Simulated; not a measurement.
# MnCoP: which magnetic order is lowest, part 2 of 2

Wanted: the moments of MnCoP and the energy of each order that was tried.

Plane-wave spin-polarised DFT; first run at PBEsol; each input names its own settings.

So far, largest site moment (μB): step 2 (order 1, typed as ferro ++++++++) 2.70; step 3 (order 2, typed as antiferro ++−−−−++) 2.64.

## (5) Start 4: antiferro +−+−+−+−

Level of this step: PBEsol; plane-wave spin-polarised DFT, collinear, default PAW files, self-consistent single point.

The density is converged from the given moments; the state reached depends on that start.

Input file input.yaml:

```yaml
crystal:
  lattice:
    - [5.96, 0.0, 0.0]
    - [0.0, 3.49, 0.0]
    - [0.0, 0.0, 6.717]
  atoms:
    - { symbol: Mn, position: [0.0288, 0.25, 0.835], spin: 3.5 }
    - { symbol: Mn, position: [0.4712, 0.75, 0.335], spin: -3.5 }
    - { symbol: Mn, position: [0.5288, 0.25, 0.665], spin: 3.5 }
    - { symbol: Mn, position: [0.9712, 0.75, 0.165], spin: -3.5 }
    - { symbol: Co, position: [0.1394, 0.25, 0.4463], spin: 2.0 }
    - { symbol: Co, position: [0.3606, 0.75, 0.9463], spin: -2.0 }
    - { symbol: Co, position: [0.6394, 0.25, 0.0537], spin: 2.0 }
    - { symbol: Co, position: [0.8606, 0.75, 0.5537], spin: -2.0 }
    - { symbol: P, position: [0.7642, 0.25, 0.3723] }
    - { symbol: P, position: [0.7358, 0.75, 0.8723] }
    - { symbol: P, position: [0.2642, 0.25, 0.1277] }
    - { symbol: P, position: [0.2358, 0.75, 0.6277] }
magnetization:
  spin_polarized: true
kpoints:
  mp_grid: { grid: [8, 14, 8] }
hamiltonian:
  xc: pbesol
scf:
  occupations: { method: fermi_dirac, width: 0.05 }
  lower_state_search: "off"
checkpoint:
  write: ground.run
  compress: false
  write_wavefunctions: false
  write_every: 100000
```

Launch:

```
$ dft run input.yaml --threads 8 --pin off --max-ram 16384MiB --backend cpu --events-out ev --progress --plain --runs-dir out
```

Numbers of over 12 decimals in the logs are rounded to 6 here.

The program printed:

```text
[...]
Crystal: 12 atoms, lattice volume = 139.716 Å³
Basis set: ecut = 420 eV, 2715 PW (Γ)
Bands: 102, of which v1, the nominal top of the filled ones, is band 74 counted from 1 (73 counted from 0)
Symmetry: 4 space group operations
[...]
k-points: 200 of 896 (time reversal used)
[...]
Starting moments: Σ|m| = 22 μB on 8 of 12 sites
[...]
Free energy (F): -38814.275396 eV
[...]
Internal energy: -38814.151175 eV  (E = F + TS)
E sigma→0 (E₀):  -38814.213285 eV
Entropy (-TS):   -0.124220 eV (-10.352 meV/atom)
Fermi energy:    16.928584 eV
[...]
[key lines of the parts left out:]
SCF converged after 30 iterations
Magnetization: 0.0002 μB (74.0001 up, 73.9999 down)
```

Elapsed: 6.1 min, on 8 threads of Arm Neoverse N1, shared host; peak memory 3.9 GiB; 47 min of CPU time.

The run ends antiferromagnetic, with moments up to 2.60 μB; some typed moments fell under 0.15 μB, 72.3 meV an atom above the first run in free energy.

## (6) Order 5, typed as antiferro q=(0,1/2,1/2) +−+−+−+−+−−+−++−

Wavevectors q are in fractions of the reciprocal vectors of the first cell as typed.

This order needs a doubled cell of 24 atoms.

Input file input.yaml:

```yaml
crystal:
  lattice:
    - [5.96, 0.0, 0.0]
    - [0.0, 6.98, 0.0]
    - [0.0, 3.49, 6.717]
  atoms:
    - { symbol: Mn, position: [0.0288, 0.7075, 0.835], spin: 3.5 }
    - { symbol: Mn, position: [0.0288, 0.2075, 0.835], spin: -3.5 }
    - { symbol: Mn, position: [0.4712, 0.2075, 0.335], spin: 3.5 }
    - { symbol: Mn, position: [0.4712, 0.7075, 0.335], spin: -3.5 }
    - { symbol: Mn, position: [0.5288, 0.7925, 0.665], spin: 3.5 }
    - { symbol: Mn, position: [0.5288, 0.2925, 0.665], spin: -3.5 }
    - { symbol: Mn, position: [0.9712, 0.2925, 0.165], spin: 3.5 }
    - { symbol: Mn, position: [0.9712, 0.7925, 0.165], spin: -3.5 }
    - { symbol: Co, position: [0.1394, 0.90185, 0.4463], spin: 2.0 }
    - { symbol: Co, position: [0.1394, 0.40185, 0.4463], spin: -2.0 }
    - { symbol: Co, position: [0.3606, 0.90185, 0.9463], spin: -2.0 }
    - { symbol: Co, position: [0.3606, 0.40185, 0.9463], spin: 2.0 }
    - { symbol: Co, position: [0.6394, 0.09815, 0.0537], spin: -2.0 }
    - { symbol: Co, position: [0.6394, 0.59815, 0.0537], spin: 2.0 }
    - { symbol: Co, position: [0.8606, 0.09815, 0.5537], spin: 2.0 }
    - { symbol: Co, position: [0.8606, 0.59815, 0.5537], spin: -2.0 }
    - { symbol: P, position: [0.7642, 0.93885, 0.3723] }
    - { symbol: P, position: [0.7642, 0.43885, 0.3723] }
    - { symbol: P, position: [0.7358, 0.93885, 0.8723] }
    - { symbol: P, position: [0.7358, 0.43885, 0.8723] }
    - { symbol: P, position: [0.2642, 0.06115, 0.1277] }
    - { symbol: P, position: [0.2642, 0.56115, 0.1277] }
    - { symbol: P, position: [0.2358, 0.06115, 0.6277] }
    - { symbol: P, position: [0.2358, 0.56115, 0.6277] }
magnetization:
  spin_polarized: true
kpoints:
  mp_grid: { grid: [8, 7, 7] }
hamiltonian:
  xc: pbesol
scf:
  occupations: { method: fermi_dirac, width: 0.05 }
  lower_state_search: "off"
checkpoint:
  write: ground.run
  compress: false
  write_wavefunctions: false
  write_every: 100000
```

The program printed:

```text
[...]
Crystal: 24 atoms, lattice volume = 279.433 Å³
Basis set: ecut = 420 eV, 5451 PW (Γ)
Bands: 204, of which v1, the nominal top of the filled ones, is band 148 counted from 1 (147 counted from 0)
Symmetry: 4 space group operations
[...]
k-points: 125 of 392
[...]
Starting moments: Σ|m| = 44 μB on 16 of 24 sites
[...]
Free energy (F): -77629.124888 eV
[...]
Internal energy: -77628.975762 eV  (E = F + TS)
E sigma→0 (E₀):  -77629.050325 eV
Entropy (-TS):   -0.149126 eV (-6.214 meV/atom)
Fermi energy:    16.912351 eV
[...]
[key lines of the parts left out:]
SCF converged after 22 iterations
Magnetization: 0.0000 μB (148.0000 up, 148.0000 down)
```

It took 3.6 min on 8 threads; peak memory 8 GiB.

The run ends antiferromagnetic, with moments up to 2.70 μB, 48.4 meV an atom above the first run in free energy.

## (7) Energies of the orders

Lowest of the starts tried; no proof of the ground state; «order kept» is no where a typed moment turned over or fell under 0.15 μB. Ranking, by row:

```tsv
typed order	final state	order kept	energy over the lowest (meV an atom)	energy (meV a magnetic atom)	largest moment (μB)	net moment (μB a cell)	atoms
ferro ++++++++	ferromagnetic	yes	0	0	2.696	12.01	12
antiferro q=(0,1/2,1/2) +-+-+-+-+--+-++-	antiferromagnetic	yes	48.36	72.54	2.703	0	24
antiferro ++----++	antiferromagnetic	no	67.31	101	2.641	0	12
antiferro +-+-+-+-	antiferromagnetic	no	72.28	108.4	2.602	0	12
```

## (8) Summary of results

```json
{"lowest state found": "ferromagnetic (typed ferro ++++++++)", "largest site moment in that state": "2.70 μB", "net moment a cell in that state": "12.0 μB", "next state": "antiferromagnetic, 72.5 meV a magnetic atom higher"}
```

What this shows: Of the runs that finished, the ferromagnetic state from the start «ferro ++++++++» lies lowest, with moments up to 2.70 μB, 73 meV a magnetic atom below the next, an antiferromagnetic state. 2 of 4 starts lost or turned typed moments, so their energies belong to the state reached, not the one typed. Not in the ranking, since the run did not finish: «antiferro +−+−+−−+».

Caveats: The k meshes of the cells are not all equivalent, which blurs small differences. Only free energies at a smearing of 0.05 eV are compared; with states at the Fermi level the differences shift at zero width. Only 4 distinct end states were reached, which is no proof of the ground state: further patterns and wavevectors are not in the ranking. The cell is a database entry; whether it is the phase that this substance takes at low temperature was not checked, so the results belong to this structure alone. The program's own search for lower states was off in the run that this rests on.

[Logs and program files are shortened in this print: banners, set-up blocks, solver, clock and traceback lines can be left out without a mark of their own.]

[Logs are printed without paths, hosts, clocks, repeated set-up lines and the standing remarks that a program may print on its own settings, such as how far it seeks lower states.]

[Hosts, paths, dates, database ids (printed as entryN), source tags and the programs' standing remarks are cut or masked in the printed files.]

[Where a cell is said to come from a database of computed structures, the database is the Materials Project.]
